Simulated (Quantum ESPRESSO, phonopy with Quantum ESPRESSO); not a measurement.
# SiC (Moissanite 3C): linear response and finite displacements

Aim: phonons of SiC (Moissanite 3C) by perturbation theory and by displaced supercells.

Calculated with Quantum ESPRESSO 7.5; DFT LDA, scalar-relativistic, plane waves, PseudoDojo norm-conserving pseudopotentials.

Experimental background.

For SiC, 3C polytype (zincblende) (single crystals from silicon oxide and carbon black reaction at 2800 K, annealed in air), “On melting of silicon carbide under pressure” (2012, arxiv:1210.3244) quotes earlier work: lattice constant a (a of cubic 3C-SiC starting crystals) 4.357 Å [Starting-material characterisation; no method, uncertainty or temperature given].

For SiC, 3C (beta, cubic zinc blende) (literature average; scatter up to 0.2), “Infrared properties of SiC particles” (1999, arxiv:astro-ph/9903031) quotes earlier work: ε∞ (high-frequency dielectric constant) 6.49 [average of published experimental values; polytype label garbled in the row, 3C inferred …].

For SiC, beta-SiC (3C, zinc blende) (near-stoichiometric polycrystalline SiC fibers (Hi-S, SA, Sylramic; C/Si below 1.1), cross sections, 300 K), “Non-Destructive Mechanical Characterization of Sic Fibers by Raman Spectroscopy” (2007, arxiv:cond-mat/0701342) gives, by micro-Raman backscattering, 514.5 nm: Raman mode (TO at Gamma (degenerate TO1/TO2), approximate peak position) about 796 cm⁻¹ [polymer-derived SiC fibers with excess carbon and stacking disorder; satellite line near …].

“Optical properties of silicon carbide for astrophysical applications I. New laboratory infrared reflectance spectra and optical constants” (2008, arxiv:0803.1210) reports for SiC, 3C (zinc blende), by FTIR reflectance, classical dispersion analysis (high-purity CVD 3C-SiC wafer, 292 K): infrared mode (TO at Gamma) about 797.5 cm⁻¹ [TO position from reflectance band and dispersion fit; imperfect surface polish].

### 1. Set-up

The structure is cubic, space group F-43m (No. 216). The conventional cell has a = 4.358 Å, b = 4.358 Å, c = 4.358 Å, α = 90.00°, β = 90.00°, γ = 90.00°. Si has 4 C at 1.89 Å nearest. Nearest to C lie 4 Si at 1.89 Å. Farther neighbours are not listed.

### 2. A probe with smearing

Before anything dear is run, a loose run with smearing shows whether this is a metal and how far the cell is from rest.

Contents of probe.in:

```
&control
   calculation = 'scf'
   prefix = 'x'
   outdir = './tmp'
   pseudo_dir = './pseudo'
   tprnfor = .true.
   tstress = .true.
   verbosity = 'high'
/
&system
   ibrav = 0
   nat = 2
   ntyp = 2
   ecutwfc = 82.0
   occupations = 'smearing'
   smearing = 'gaussian'
   degauss = 0.01
/
&electrons
   conv_thr = 1.0d-07
   mixing_beta = 0.7
   electron_maxstep = 100
/
ATOMIC_SPECIES
 Si     28.0850  Si.upf
 C      12.0110  C.upf
CELL_PARAMETERS angstrom
    -2.179000000    0.000000000    2.179000000
     0.000000000    2.179000000    2.179000000
    -2.179000000    2.179000000    0.000000000
ATOMIC_POSITIONS crystal
 Si     0.000000000   0.000000000   0.000000000
 C      0.250000000   0.250000000   0.250000000
K_POINTS automatic
 8 8 8 0 0 0
```

Run with:

```console
OMP_NUM_THREADS=1 mpirun -n 4 pw.x -nk 4 -in probe.in > probe.out
```

Output:

```text
[banners, grids, parts of the stress and lines that vanish by symmetry left out]
Program PWSCF v.7.5
     Message from routine setup:
     using ibrav=0 with symmetry is DISCOURAGED, use correct ibrav instead
[...]
kinetic-energy cutoff     =      82.0000  Ry
     charge density cutoff     =     328.0000  Ry
     scf convergence threshold =      1.0E-07
[...]
Exchange-correlation= SLA  PW   NOGX NOGC
                           (   1   4   0   0   0   0   0)
[...]
24 Sym. Ops. (no inversion) found
[...]
(     0          1          0      )
                  (     0          0          1      )
[...]
(  0.0000000  1.0000000  0.0000000 )
                  ( -0.0000000 -0.0000000  1.0000000 )
[...]
(     1          0         -1      )
                  (     0          0         -1      )
[...]
(  0.0000000  1.0000000  0.0000000 )
[...]
(    -1          0          1      )
                  (    -1          0          0      )
[...]
( -0.0000000 -0.0000000  1.0000000 )
                  (  0.0000000 -1.0000000 -0.0000000 )
[...]
number of k points=    29  Gaussian smearing, width (Ry)=  0.0100
[...]
End of self-consistent calculation
[...]
the Fermi energy is     9.9920 ev
!    total energy              =     -20.63318244 Ry
[...]
convergence has been achieved in   8 iterations
[...]
atom    1 type  1   force =     0.00000000    0.00000000    0.00000000
     atom    2 type  2   force =     0.00000000    0.00000000   -0.00000000
[...]
Total force =     0.000000     Total SCF correction =     0.000000
[...]
total   stress  (Ry/bohr**3)                   (kbar)     P=      -49.53
[...]
XML data file, charge density, pseudopotentials, collected wavefunctions

   JOB DONE.
```

Run time: 2.7 s. Hardware: 4 MPI ranks of Arm Neoverse V1, shared host.

Numbers from this step:

| Quantity | Value |
| --- | --- |
| volume per atom | 10.35 Å³ |
| pressure | -4.953 GPa |
| gap on the k-mesh | 1.328 eV |

A gap of 1.3 eV opens on this mesh, so the crystal is taken as an insulator; the start stands at -5.0 GPa.

### 3. Relaxation

The relaxation runs at a cutoff a fifth above that of the response, since stress converges more slowly with the basis than frequencies do. Forces and stress are brought to rest with tight thresholds.

Contents of relax.in:

```
&control
   calculation = 'vc-relax'
   prefix = 'x'
   outdir = './tmp'
   pseudo_dir = './pseudo'
   tprnfor = .true.
   tstress = .true.
   forc_conv_thr = 2.0d-05
   etot_conv_thr = 1.0d-07
   nstep = 40
/
&system
   ibrav = 0
   nat = 2
   ntyp = 2
   ecutwfc = 98
   occupations = 'fixed'
   nbnd = 6
/
&electrons
   conv_thr = 1.0d-11
   mixing_beta = 0.7
   electron_maxstep = 100
/
&ions
/
&cell
   press_conv_thr = 0.2
/
ATOMIC_SPECIES
 Si     28.0850  Si.upf
 C      12.0110  C.upf
CELL_PARAMETERS angstrom
    -2.179000000    0.000000000    2.179000000
     0.000000000    2.179000000    2.179000000
    -2.179000000    2.179000000    0.000000000
ATOMIC_POSITIONS crystal
 Si     0.000000000   0.000000000   0.000000000
 C      0.250000000   0.250000000   0.250000000
K_POINTS automatic
 10 10 10 0 0 0
```

Run with:

```console
OMP_NUM_THREADS=1 mpirun -n 4 pw.x -nk 4 -in relax.in > relax.out
```

Output:

```text
[banners, grids, parts of the stress and lines that vanish by symmetry left out]
[banner, memory and clock lines left out]
Program PWSCF v.7.5

[...]
kinetic-energy cutoff     =      98.0000  Ry
     charge density cutoff     =     392.0000  Ry
     scf convergence threshold =      1.0E-11
[...]
energy convergence thresh.=      1.0E-07
     force convergence thresh. =      2.0E-05
     press convergence thresh. =      2.0E-01
     Exchange-correlation= SLA  PW   NOGX NOGC
                           (   1   4   0   0   0   0   0)
[...]
24 Sym. Ops. (no inversion) found
[...]
number of k points=    47
[...]
End of self-consistent calculation
[...]
highest occupied, lowest unoccupied level (ev):     9.2524   10.5812
!    total energy              =     -20.63330537 Ry
[...]
convergence has been achieved in  16 iterations
[...]
atom    1 type  1   force =     0.00000000    0.00000000   -0.00000000
     atom    2 type  2   force =     0.00000000    0.00000000    0.00000000
     Total force =     0.000000     Total SCF correction =     0.000000
[...]
total   stress  (Ry/bohr**3)                   (kbar)     P=      -48.93
[...]
number of bfgs steps    =   0
[...]
CELL_PARAMETERS (angstrom)
[...]
ATOMIC_POSITIONS (crystal)
Si              -0.0000000000       -0.0000000000        0.0000000000
C                0.2500000000        0.2500000000        0.2500000000
[...]
New effective cutoffs (rho, wfc):  397.75   99.64
[...]
End of self-consistent calculation
[...]
highest occupied, lowest unoccupied level (ev):     9.5684   10.8769
!    total energy              =     -20.63382119 Ry
[...]
convergence has been achieved in  10 iterations
[...]
atom    1 type  1   force =     0.00000000    0.00000000   -0.00000000
     atom    2 type  2   force =    -0.00000000   -0.00000000    0.00000000
     Total force =     0.000000     Total SCF correction =     0.000000
[...]
total   stress  (Ry/bohr**3)                   (kbar)     P=        6.12
[...]
number of bfgs steps    =   1
[...]
CELL_PARAMETERS (angstrom)
[...]
ATOMIC_POSITIONS (crystal)
Si              -0.0000000000       -0.0000000000        0.0000000000
C                0.2500000000        0.2500000000        0.2500000000
[...]
New effective cutoffs (rho, wfc):  397.02   99.46
[...]
End of self-consistent calculation
[...]
highest occupied, lowest unoccupied level (ev):     9.5334   10.8441
!    total energy              =     -20.63382872 Ry
[...]
convergence has been achieved in  10 iterations
[...]
atom    1 type  1   force =     0.00000000    0.00000000    0.00000000
     atom    2 type  2   force =     0.00000000    0.00000000    0.00000000
     Total force =     0.000000     Total SCF correction =     0.000000
[...]
total   stress  (Ry/bohr**3)                   (kbar)     P=       -0.20
[...]
number of bfgs steps    =   2
[...]
small trust_radius: resetting bfgs history
[...]
CELL_PARAMETERS (angstrom)
[...]
ATOMIC_POSITIONS (crystal)
Si              -0.0000000000       -0.0000000000        0.0000000000
C                0.2500000000        0.2500000000        0.2500000000
[...]
New effective cutoffs (rho, wfc):  397.05   99.47
[...]
End of self-consistent calculation
[...]
highest occupied, lowest unoccupied level (ev):     9.5347   10.8453
!    total energy              =     -20.63382873 Ry
[...]
convergence has been achieved in   7 iterations
[...]
atom    1 type  1   force =    -0.00000000    0.00000000    0.00000000
     atom    2 type  2   force =     0.00000000   -0.00000000   -0.00000000
     Total force =     0.000000     Total SCF correction =     0.000000
[...]
total   stress  (Ry/bohr**3)                   (kbar)     P=        0.03
[...]
bfgs converged in   4 scf cycles and   3 bfgs steps
[...]
End of BFGS Geometry Optimization
     Final enthalpy           =     -20.6338287306 Ry
     File ./tmp/x.bfgs deleted, as requested
[...]
CELL_PARAMETERS (angstrom)
[...]
ATOMIC_POSITIONS (crystal)
Si              -0.0000000000       -0.0000000000        0.0000000000
C                0.2500000000        0.2500000000        0.2500000000
[...]
Final scf calculation at the relaxed structure.
[...]
kinetic-energy cutoff     =      98.0000  Ry
     charge density cutoff     =     392.0000  Ry
     scf convergence threshold =      1.0E-13
[...]
press convergence thresh. =      2.0E-01
     Exchange-correlation= SLA  PW   NOGX NOGC
                           (   1   4   0   0   0   0   0)
[...]
24 Sym. Ops. (no inversion) found
[...]
number of k points=    47
[...]
c_bands:  1 eigenvalues not converged
     c_bands:  1 eigenvalues not converged
     c_bands:  1 eigenvalues not converged
[...]
End of self-consistent calculation
[...]
highest occupied, lowest unoccupied level (ev):     9.5347   10.8453
!    total energy              =     -20.63382830 Ry
[...]
convergence has been achieved in  16 iterations
[...]
atom    1 type  1   force =     0.00000000    0.00000000    0.00000000
     atom    2 type  2   force =    -0.00000000   -0.00000000   -0.00000000
     Total force =     0.000000     Total SCF correction =     0.000000
[...]
total   stress  (Ry/bohr**3)                   (kbar)     P=        0.04
[...]
XML data file, charge density, pseudopotentials, collected wavefunctions
```

Wall time 22 s (4 MPI ranks).

The steps of the relaxation:

```tsv
step	energy less that of the first step (eV)	largest force (eV/Å)	pressure (GPa)	volume (Å³)
1	0.0000	0.0000	-4.89	20.69
2	-0.0070	0.0000	0.61	20.18
3	-0.0071	0.0000	-0.02	20.24
4	-0.0071	0.0000	0.00	20.23
5	-0.0071	0.0000	0.00	20.23
```

```tsv
conventional cell, symmetrised	before	after	change
a (Å)	4.358	4.326	-0.7 %
b (Å)	4.358	4.326	-0.7 %
c (Å)	4.358	4.326	-0.7 %
volume (Å³/atom)	10.35	10.12	-2.2 %
```

The relaxed structure:

```
CELL_PARAMETERS angstrom
-2.16279 0.00000 2.16279
0.00000 2.16279 2.16279
-2.16279 2.16279 0.00000
ATOMIC_POSITIONS crystal
Si 0.00000 0.00000 0.00000
C 0.25000 0.25000 0.25000
```

The last row of the table of steps is pw.x's closing run on a basis chosen anew for the final cell, so its energy can jump.

Read from the output:

```yaml
volume_per_atom: 10.12 Å³
pressure: 0.004 GPa
gap_on_the_k_mesh: 1.311 eV
```

The volume changes by -2.2 % from the cell with which this run began.

### 4. Ground state

Perturbation theory inherits every error of the wavefunctions, so the threshold is set near the limit of the arithmetic. With a gap, occupations are fixed, which also allows the response to an electric field.

Contents of scf.in:

```
&control
   calculation = 'scf'
   prefix = 'x'
   outdir = './tmp'
   pseudo_dir = './pseudo'
   tprnfor = .true.
   tstress = .true.
/
&system
   ibrav = 0
   nat = 2
   ntyp = 2
   ecutwfc = 82.0
   occupations = 'fixed'
   nbnd = 6
/
&electrons
   conv_thr = 1.0d-12
   mixing_beta = 0.7
   electron_maxstep = 100
/
ATOMIC_SPECIES
 Si     28.0850  Si.upf
 C      12.0110  C.upf
CELL_PARAMETERS angstrom
    -2.162793328    0.000000000    2.162793328
     0.000000000    2.162793328    2.162793328
    -2.162793328    2.162793328    0.000000000
ATOMIC_POSITIONS crystal
 Si     0.000000000   0.000000000   0.000000000
 C      0.250000000   0.250000000   0.250000000
K_POINTS automatic
 10 10 10 0 0 0
```

Run with:

```console
OMP_NUM_THREADS=1 mpirun -n 4 pw.x -nk 4 -in scf.in > scf.out
```

Output:

```text
[banners, grids, parts of the stress and lines that vanish by symmetry left out]
[banner, memory and clock lines left out]
Program PWSCF v.7.5

[...]
kinetic-energy cutoff     =      82.0000  Ry
     charge density cutoff     =     328.0000  Ry
     scf convergence threshold =      1.0E-12
[...]
Exchange-correlation= SLA  PW   NOGX NOGC
                           (   1   4   0   0   0   0   0)
[...]
24 Sym. Ops. (no inversion) found
[...]
number of k points=    47
[...]
End of self-consistent calculation
[...]
highest occupied, lowest unoccupied level (ev):     9.5348   10.8453
!    total energy              =     -20.63378358 Ry
[...]
convergence has been achieved in  18 iterations
[...]
atom    1 type  1   force =    -0.00000000   -0.00000000    0.00000000
     atom    2 type  2   force =     0.00000000    0.00000000   -0.00000000
     Total force =     0.000000     Total SCF correction =     0.000000
[...]
total   stress  (Ry/bohr**3)                   (kbar)     P=       -0.69
[...]
XML data file, charge density, pseudopotentials, collected wavefunctions
```

It took 5.5 s on 4 MPI ranks.

Numbers from this step:

```yaml
pressure: -0.06900 GPa
gap_on_the_k_mesh: 1.310 eV
```

The cell stands at -0.069 GPa, close enough for phonons.

(Continued in part 2 of 4.)

[Host names and launcher messages were left out of these logs when they were recorded.]

[Logs are printed without paths, hosts, clocks, repeated set-up lines and the standing remarks that a program may print on its own settings, such as how far it seeks lower states.]

[Hosts, paths, dates, database ids (printed as entryN), source tags and the programs' standing remarks are cut or masked in the printed files.]
